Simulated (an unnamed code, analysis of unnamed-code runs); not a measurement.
## Ni_Cs in Cs2S (Pnma), charge 0

Aim: the structure, spin and electronic states of Ni_Cs in Cs2S (Pnma) with charge 0. The model is a cell of 192 host atoms with 1 Cs taken out and 1 Ni put in.

Method: plane-wave PAW DFT, LDA+U (3 eV); relaxation and single points of a defect supercell, in the unnamed code.

In doubt: warnings of the run leave room for a lower electronic state, so energies may not be the lowest and differences between runs may mislead.

### 1. Starting point

The cell holds 192 atoms: 127 Cs, 64 S and 1 Ni. Its edges and angles: a = 19.477 Å, b = 19.477 Å, c = 20.216 Å, α = 90.0°, β = 90.0°, γ = 115.6°. It derives from Cs2S (space group Pnma). Nearest the centre at fractional (0.445, 0.680, 0.338): Ni52 at 0.00 Å, S68 at 3.39 Å, S66 at 3.48 Å, S161 at 3.48 Å, S22 at 3.86 Å, S165 at 3.86 Å, Cs14 at 3.87 Å, Cs157 at 3.87 Å.

Known beforehand: the electronic dielectric constant, (4.33, 4.30, 4.49), and the static one, (10.42, 9.76, 9.45), computed on the host (DFPT, PBEsol, on the LDA cell), and a cell off the functional's own equilibrium shifts the ionic part.

The cell's shortest repeat is 19.5 Å.

The total moment is held at 1 μB.

### 2. Relaxing the atoms, LDA+U (3 eV)

Random displacements of about 0.05 Å break the site symmetry at the start, so that the relaxation can reach a distorted minimum if there is one. Forces are taken at the zone centre alone. The electron count is odd, so at least one spin is unpaired; this run locks the moment at 1 μB.

q0_M1.relax_smeared/input.yaml reads:

```yaml
crystal:
  lattice:
    - [16.48564145, 10.37257792, 0.0]
    - [-16.48564145, 10.37257792, 0.0]
    - [0.0, 0.0, 20.21606483]
  atoms:
    - { symbol: Cs, position: [0.05513694, 0.31986306, 0.16241267] }
    - { symbol: Cs, position: [0.30513694, 0.06986306, 0.16241267] }
    - { symbol: Cs, position: [0.19486306, 0.43013694, 0.33758733] }
[... 2 atom lines left out ...]
    - { symbol: Cs, position: [0.43013694, 0.44486306, 0.08758733] }
[... 1 atom line left out ...]
    - { symbol: Cs, position: [0.31986306, 0.30513694, 0.41241267] }
[... 5 atom lines left out ...]
    - { symbol: Cs, position: [0.40090386, 0.47409614, 0.28616054] }
[... 4 atom lines left out ...]
    - { symbol: S, position: [0.24802768, 0.37697232, 0.19380398] }
[... 2 atom lines left out ...]
    - { symbol: S, position: [0.37697232, 0.49802768, 0.44380398] }
[... 7 atom lines left out ...]
    - { symbol: Cs, position: [0.43013694, 0.44486306, 0.58758733] }
[... 4 atom lines left out ...]
    - { symbol: Cs, position: [0.22409614, 0.40090386, 0.53616054] }
[... 14 atom lines left out ...]
    - { symbol: Cs, position: [0.30513694, 0.56986306, 0.16241267] }
[... 1 atom line left out ...]
    - { symbol: Ni, position: [0.44486306, 0.68013694, 0.33758733], spin: 1.0 }
[... 2 atom lines left out ...]
    - { symbol: Cs, position: [0.06986306, 0.55513694, 0.41241267] }
    - { symbol: Cs, position: [0.31986306, 0.80513694, 0.41241267] }
[... 1 atom line left out ...]
    - { symbol: Cs, position: [0.27590386, 0.59909614, 0.46383946] }
[... 1 atom line left out ...]
    - { symbol: Cs, position: [0.47409614, 0.65090386, 0.03616054] }
    - { symbol: Cs, position: [0.15090386, 0.72409614, 0.28616054] }
    - { symbol: Cs, position: [0.40090386, 0.97409614, 0.28616054] }
    - { symbol: Cs, position: [0.09909614, 0.52590386, 0.21383946] }
    - { symbol: Cs, position: [0.34909614, 0.77590386, 0.21383946] }
[... 1 atom line left out ...]
    - { symbol: S, position: [0.25197232, 0.62302768, 0.30619602] }
    - { symbol: S, position: [0.24802768, 0.87697232, 0.19380398] }
    - { symbol: S, position: [0.49802768, 0.62697232, 0.19380398] }
    - { symbol: S, position: [0.12697232, 0.74802768, 0.44380398] }
    - { symbol: S, position: [0.37697232, 0.99802768, 0.44380398] }
[... 1 atom line left out ...]
    - { symbol: S, position: [0.37302768, 0.75197232, 0.05619602] }
[... 1 atom line left out ...]
    - { symbol: Cs, position: [0.30513694, 0.56986306, 0.66241267] }
[... 9 atom lines left out ...]
    - { symbol: Cs, position: [0.47409614, 0.65090386, 0.53616054] }
[... 11 atom lines left out ...]
    - { symbol: S, position: [0.37302768, 0.75197232, 0.55619602] }
[... 6 atom lines left out ...]
    - { symbol: Cs, position: [0.56986306, 0.05513694, 0.41241267] }
[... 7 atom lines left out ...]
    - { symbol: Cs, position: [0.59909614, 0.02590386, 0.21383946] }
[... 1 atom line left out ...]
    - { symbol: S, position: [0.50197232, 0.37302768, 0.30619602] }
[... 31 atom lines left out ...]
    - { symbol: Cs, position: [0.55513694, 0.81986306, 0.16241267] }
[... 1 atom line left out ...]
    - { symbol: Cs, position: [0.69486306, 0.93013694, 0.33758733] }
[... 1 atom line left out ...]
    - { symbol: Cs, position: [0.68013694, 0.69486306, 0.08758733] }
[... 1 atom line left out ...]
    - { symbol: Cs, position: [0.56986306, 0.55513694, 0.41241267] }
    - { symbol: Cs, position: [0.81986306, 0.80513694, 0.41241267] }
    - { symbol: Cs, position: [0.52590386, 0.84909614, 0.46383946] }
[... 3 atom lines left out ...]
    - { symbol: Cs, position: [0.65090386, 0.72409614, 0.28616054] }
[... 1 atom line left out ...]
    - { symbol: Cs, position: [0.59909614, 0.52590386, 0.21383946] }
[... 1 atom line left out ...]
    - { symbol: S, position: [0.50197232, 0.87302768, 0.30619602] }
    - { symbol: S, position: [0.75197232, 0.62302768, 0.30619602] }
    - { symbol: S, position: [0.74802768, 0.87697232, 0.19380398] }
[... 1 atom line left out ...]
    - { symbol: S, position: [0.62697232, 0.74802768, 0.44380398] }
[... 3 atom lines left out ...]
    - { symbol: Cs, position: [0.55513694, 0.81986306, 0.66241267] }
[... 3 atom lines left out ...]
    - { symbol: Cs, position: [0.68013694, 0.69486306, 0.58758733] }
[... 5 atom lines left out ...]
    - { symbol: Cs, position: [0.72409614, 0.90090386, 0.53616054] }
[... 12 atom lines left out ...]
    - { symbol: S, position: [0.87302768, 0.75197232, 0.55619602] }
  host:
    repeats: [2, 2, 2]
    atoms:
      - { symbol: Cs, position: [0.11027387, 0.63972613, 0.32482535] }
      - { symbol: Cs, position: [0.61027387, 0.13972613, 0.32482535] }
      # ... 22 more atoms of the perfect host
basis:
  ecutwfc: 420
  xc_grid: 2
hamiltonian:
  xc: lda
  hubbard:
    sites: [{ species: Ni, l: d, u_eff: 3.0 }]
    projectors: ortho-atomic
kpoints:
  mp_grid: { grid: [1, 1, 1] }
magnetization:
  spin_polarized: true
  initial_magnetization: 1
  spin_locking: { lock_magnetization: hard }
scf:
  occupations: { method: fermi_dirac, width: 0.01 }
  max_iter: 100
output:
  forces: true
  charged_corrections:
    epsilon: [4.33, 4.3, 4.49]
    static_epsilon: [10.42, 9.76, 9.45]
    defect_position: [0.444863, 0.680137, 0.337587]
relax:
  f_tol: 0.01
  max_steps: 80
  random_displacement: { amplitude: 0.05, seed: 7 }
checkpoint:
  write: "../q0_M1.relax_smeared.run"
  compress: false
  write_wavefunctions: true
  write_every: 100000
```

The run is started by

```bash
$ dft run input.yaml --threads 12 --pin off --max-ram 56524MiB --backend cuda --events-out ev --progress --plain --runs-dir out --max-vram 78GiB
```

Numbers of over 12 decimals in the logs are rounded to 6 here.

What it wrote:

```text
[... repeated set-up lines and file paths are left out, and long positions are rounded to six places ...]
Engine: dft, aarch64-unknown-linux-gnu
Pseudopotentials: kind: paw
Pseudopotential: Cs, paw, valence charge 9, recommended cutoff 420 eV (normal), Cs.paw
Pseudopotential: S, paw, valence charge 6, recommended cutoff 420 eV (normal), S.paw
Pseudopotential: Ni, paw, valence charge 18, recommended cutoff 420 eV (normal), Ni.paw
Functional definition: SPW92
  exchange = slater_x
  correlation = pw_c
[...]
Crystal: 192 atoms, lattice volume = 6913.838 Å³
Basis set: ecut = 420 eV, 135135 PW (Γ), exchange–correlation on 270×270×288 points (8 copies of the dense FFT grid, shifted against one another)
Bands: 965, of which v1, the nominal top of the filled ones, is band 773 counted from 1 (772 counted from 0)
Symmetry: 1 space group operations
k-points: 1
Non-local potential: Cs, projectors of the file, l = 0: 3, l = 1: 2, l = 2: 2, l = 3: 2
Non-local potential: S, projectors of the file, l = 0: 2, l = 1: 2, l = 2: 2
Non-local potential: Ni, projectors of the file, l = 0: 3, l = 1: 2, l = 2: 3, l = 3: 1
PAW form: soft (Blöchl's): semilocal exchange-correlation on the pseudo side does not see the compensation charge
PAW frozen core: Cs, regenerated for the run's functional, and the local potential with it (the file was generated under x = pbe(κ = 0.804, μ = 0.219515), c = pbe(β = 0.066725))
PAW frozen core: S, regenerated for the run's functional, and the local potential with it (the file was generated under x = pbe(κ = 0.804, μ = 0.219515), c = pbe(β = 0.066725))
PAW frozen core: Ni, regenerated for the run's functional, and the local potential with it (the file was generated under x = pbe(κ = 0.804, μ = 0.219515), c = pbe(β = 0.066725))
PAW one-centre angular grid: Cs, 194 points (default); XC on 64 Gauss nodes
PAW one-centre angular grid: S, 110 points (default); XC on 64 Gauss nodes
PAW one-centre angular grid: Ni, 590 points (default); XC on 64 Gauss nodes
Initial density: superposition of atomic densities (chi_scale 0.1, normalization cell, long waves kept (reshape's long-wave potential 0.34 eV rms))
Starting moments: Σ|m| = 1 μB on 1 of 192 sites
Initial wavefunctions: pseudopotential atomic-orbital guess
[...]
Functional: x = slater, c = lda
SCF iter   1: F=—  HF=-760782.561362 eV  |F-HF|=—  |Δ(HF+E_count)|=         —  Δρ=5.43e-2 (↑5.43e-2 ↓4.35e-2)  dr2=1.11e3  dr2_m=1.89e0  M=1.000 μB ∫|m|=1.036 μB  β_m=0.30  ethr=3.10e-3  ⟨swp⟩=10.5  Hψ=10362  notcnv=0  defer=231
preconditioner: auto → Kerker (q_TF=auto, 2.125 Å⁻¹)  [metal: Δε(μ)=0.010 eV  Ē_g=9.747 eV  σ=0.010 eV  W_gap=0.25  n_scr=1124 (ndim 8)  ℏωp=16.0 eV  f_vac=0.000  D(μ)=106.61/eV (n_scr^D=562)]
spin=Collinear: Kerker preconditioning applied to the charge; magnetization (m = ρ↑ − ρ↓) channel mixes plain (no charge-response kernel on spin).
SCF iter   2: F=—  HF=-760819.593499 eV  |F-HF|=—  |Δ(HF+E_count)|=    3.70e1  Δρ=3.80e-2 (↑3.05e-2 ↓3.80e-2)  dr2=2.11e2  dr2_m=9.93e-1  M=1.000 μB ∫|m|=1.028 μB  β_m=0.25  ethr=3.10e-3  ⟨swp⟩=4.0  Hψ=8633  notcnv=0  defer=224
[...]
SCF iter  15: F=—  HF=-760751.402413 eV  |F-HF|=—  |Δ(HF+E_count)|=   3.84e-1  Δρ=2.68e-3 (↑1.08e-3 ↓2.68e-3)  dr2=6.86e-1  dr2_m=2.00e-1  M=1.000 μB ∫|m|=1.239 μB  β_m=0.77  ethr=1.02e-4  ⟨swp⟩=4.0  Hψ=4436  notcnv=0  defer=368
[...]
SCF 1 converged in 38 iterations: F = -760751.394536 eV  dr2 = 6.92e-7
  greatest PAW one-centre occupation: 1.004 electrons in one spin orbital (limit 2), on the Ni atom at site 51 (counted from 0), in its partial waves of l = 1
relax step   1: F+E_penalty+E_count = -760751.39453595 eV  Δ(F+E_penalty+E_count) = +0.000e0 eV  max|allowed force component| = 6.928e-1 eV/Å  Δτ_max = 0.0000 Å  (38 SCF iters, dr2 threshold 2.50e-6 eV, accepted)
[... the SCF cycles and remarks between the steps are left out from here to the last step ...]
relax step   3: F+E_penalty+E_count = -760752.50547600 eV  Δ(F+E_penalty+E_count) = -3.294e-1 eV  max|allowed force component| = 1.114e0 eV/Å  Δτ_max = 0.2000 Å  (25 SCF iters, accepted)
relax step   6: F+E_penalty+E_count = -760753.83905941 eV  Δ(F+E_penalty+E_count) = -4.449e-1 eV  max|allowed force component| = 8.680e-1 eV/Å  Δτ_max = 0.1950 Å  (27 SCF iters, accepted)
relax step   9: F+E_penalty+E_count = -760754.60085833 eV  Δ(F+E_penalty+E_count) = -1.416e-1 eV  max|allowed force component| = 7.720e-1 eV/Å  Δτ_max = 0.1915 Å  (18 SCF iters, accepted)
relax step  12: F+E_penalty+E_count = -760754.98993381 eV  Δ(F+E_penalty+E_count) = -4.397e-2 eV  max|allowed force component| = 9.203e-2 eV/Å  Δτ_max = 0.2000 Å  (19 SCF iters, accepted)
[...]
SCF 14 converged in 13 iterations: F = -760755.001094 eV  dr2 = 6.59e-9
[...]
relax step  15: F+E_penalty+E_count = -760755.00171285 eV  Δ(F+E_penalty+E_count) = -6.192e-4 eV  max|allowed force component| = 7.715e-3 eV/Å  Δτ_max = 0.0097 Å  (11 SCF iters, accepted)
[...]
SCF converged after 11 iterations
[...]
- { symbol: Cs, position: [0.599988, 0.025529, 0.712506] }
    - { symbol: Cs, position: [0.847598, 0.276594, 0.714035] }
    - { symbol: S, position: [0.499505, 0.373689, 0.808029] }
    - { symbol: S, position: [0.752108, 0.123704, 0.806620] }
    - { symbol: S, position: [0.747423, 0.377632, 0.693962] }
    - { symbol: S, position: [0.998261, 0.125680, 0.692658] }
    - { symbol: S, position: [0.627263, 0.252353, 0.943560] }
    - { symbol: S, position: [0.875506, 0.498627, 0.944752] }
    - { symbol: S, position: [0.622012, -0.001083, 0.554338] }
    - { symbol: S, position: [0.873220, 0.253221, 0.557064] }
    - { symbol: Cs, position: [0.558027, 0.828228, 0.169181] }
    - { symbol: Cs, position: [0.803008, 0.571153, 0.165149] }
    - { symbol: Cs, position: [0.699812, 0.939760, 0.337656] }
    - { symbol: Cs, position: [0.945566, 0.680270, 0.337728] }
    - { symbol: Cs, position: [0.689747, 0.702274, 0.089225] }
    - { symbol: Cs, position: [0.931205, 0.944543, 0.087879] }
    - { symbol: Cs, position: [0.566439, 0.556232, 0.415889] }
    - { symbol: Cs, position: [0.823519, 0.807272, 0.414154] }
    - { symbol: Cs, position: [0.528839, 0.838541, 0.455638] }
    - { symbol: Cs, position: [0.773625, 0.602941, 0.464024] }
    - { symbol: Cs, position: [0.723770, 0.903521, 0.037910] }
    - { symbol: Cs, position: [0.975599, 0.649727, 0.038447] }
    - { symbol: Cs, position: [0.636865, 0.727978, 0.296843] }
    - { symbol: Cs, position: [0.901431, 0.973275, 0.285876] }
    - { symbol: Cs, position: [0.588413, 0.535268, 0.217734] }
    - { symbol: Cs, position: [0.848042, 0.776894, 0.217143] }
    - { symbol: S, position: [0.509732, 0.892607, 0.305879] }
    - { symbol: S, position: [0.745321, 0.625143, 0.305462] }
    - { symbol: S, position: [0.745921, 0.875456, 0.195836] }
    - { symbol: S, position: [1.002292, 0.626742, 0.196498] }
    - { symbol: S, position: [0.639296, 0.747652, 0.455387] }
    - { symbol: S, position: [0.878556, 1.000915, 0.442432] }
    - { symbol: S, position: [0.619961, 0.507252, 0.061946] }
    - { symbol: S, position: [0.874517, 0.751395, 0.058129] }
    - { symbol: Cs, position: [0.556605, 0.819405, 0.660056] }
    - { symbol: Cs, position: [0.805450, 0.571026, 0.662732] }
    - { symbol: Cs, position: [0.695852, 0.931668, 0.838031] }
    - { symbol: Cs, position: [0.945578, 0.679445, 0.838216] }
    - { symbol: Cs, position: [0.685220, 0.695326, 0.595462] }
    - { symbol: Cs, position: [0.931890, 0.945273, 0.586577] }
    - { symbol: Cs, position: [0.568152, 0.557505, 0.915917] }
    - { symbol: Cs, position: [0.821300, 0.805928, 0.913267] }
    - { symbol: Cs, position: [0.528238, 0.851236, 0.963743] }
    - { symbol: Cs, position: [0.774399, 0.599601, 0.965174] }
    - { symbol: Cs, position: [0.728201, 0.904201, 0.538703] }
    - { symbol: Cs, position: [0.978143, 0.652001, 0.536352] }
    - { symbol: Cs, position: [0.651256, 0.725612, 0.788750] }
    - { symbol: Cs, position: [0.902828, 0.974302, 0.786949] }
    - { symbol: Cs, position: [0.598868, 0.526578, 0.716550] }
    - { symbol: Cs, position: [0.851628, 0.777111, 0.715549] }
    - { symbol: S, position: [0.503219, 0.873609, 0.805676] }
    - { symbol: S, position: [0.752861, 0.624565, 0.807715] }
    - { symbol: S, position: [0.750170, 0.878009, 0.696488] }
    - { symbol: S, position: [0.997970, 0.625438, 0.694192] }
    - { symbol: S, position: [0.628193, 0.748570, 0.947633] }
    - { symbol: S, position: [0.876480, 0.997150, 0.944370] }
    - { symbol: S, position: [0.623343, 0.502521, 0.558827] }
    - { symbol: S, position: [0.878090, 0.752709, 0.558194] }
```

Elapsed: 3.3 min, on 1 × NVIDIA GB200 with 12 threads of Arm Neoverse V2, shared host; peak memory 7.7 GiB.

(Part 1 of 2 ends here.)

[Logs are printed without paths, hosts, clocks, repeated set-up lines and the standing remarks that a program may print on its own settings, such as how far it seeks lower states.]

[Hosts, paths, dates, database ids (printed as entryN), source tags and the programs' standing remarks are cut or masked in the printed files.]

[A defect's name tells the site on which it was built; relaxed atoms can leave that site.]

[For some hosts the program warned that the k-mesh of the response run may be too coarse for force constants and the static dielectric constant; such warnings are not shown here.]
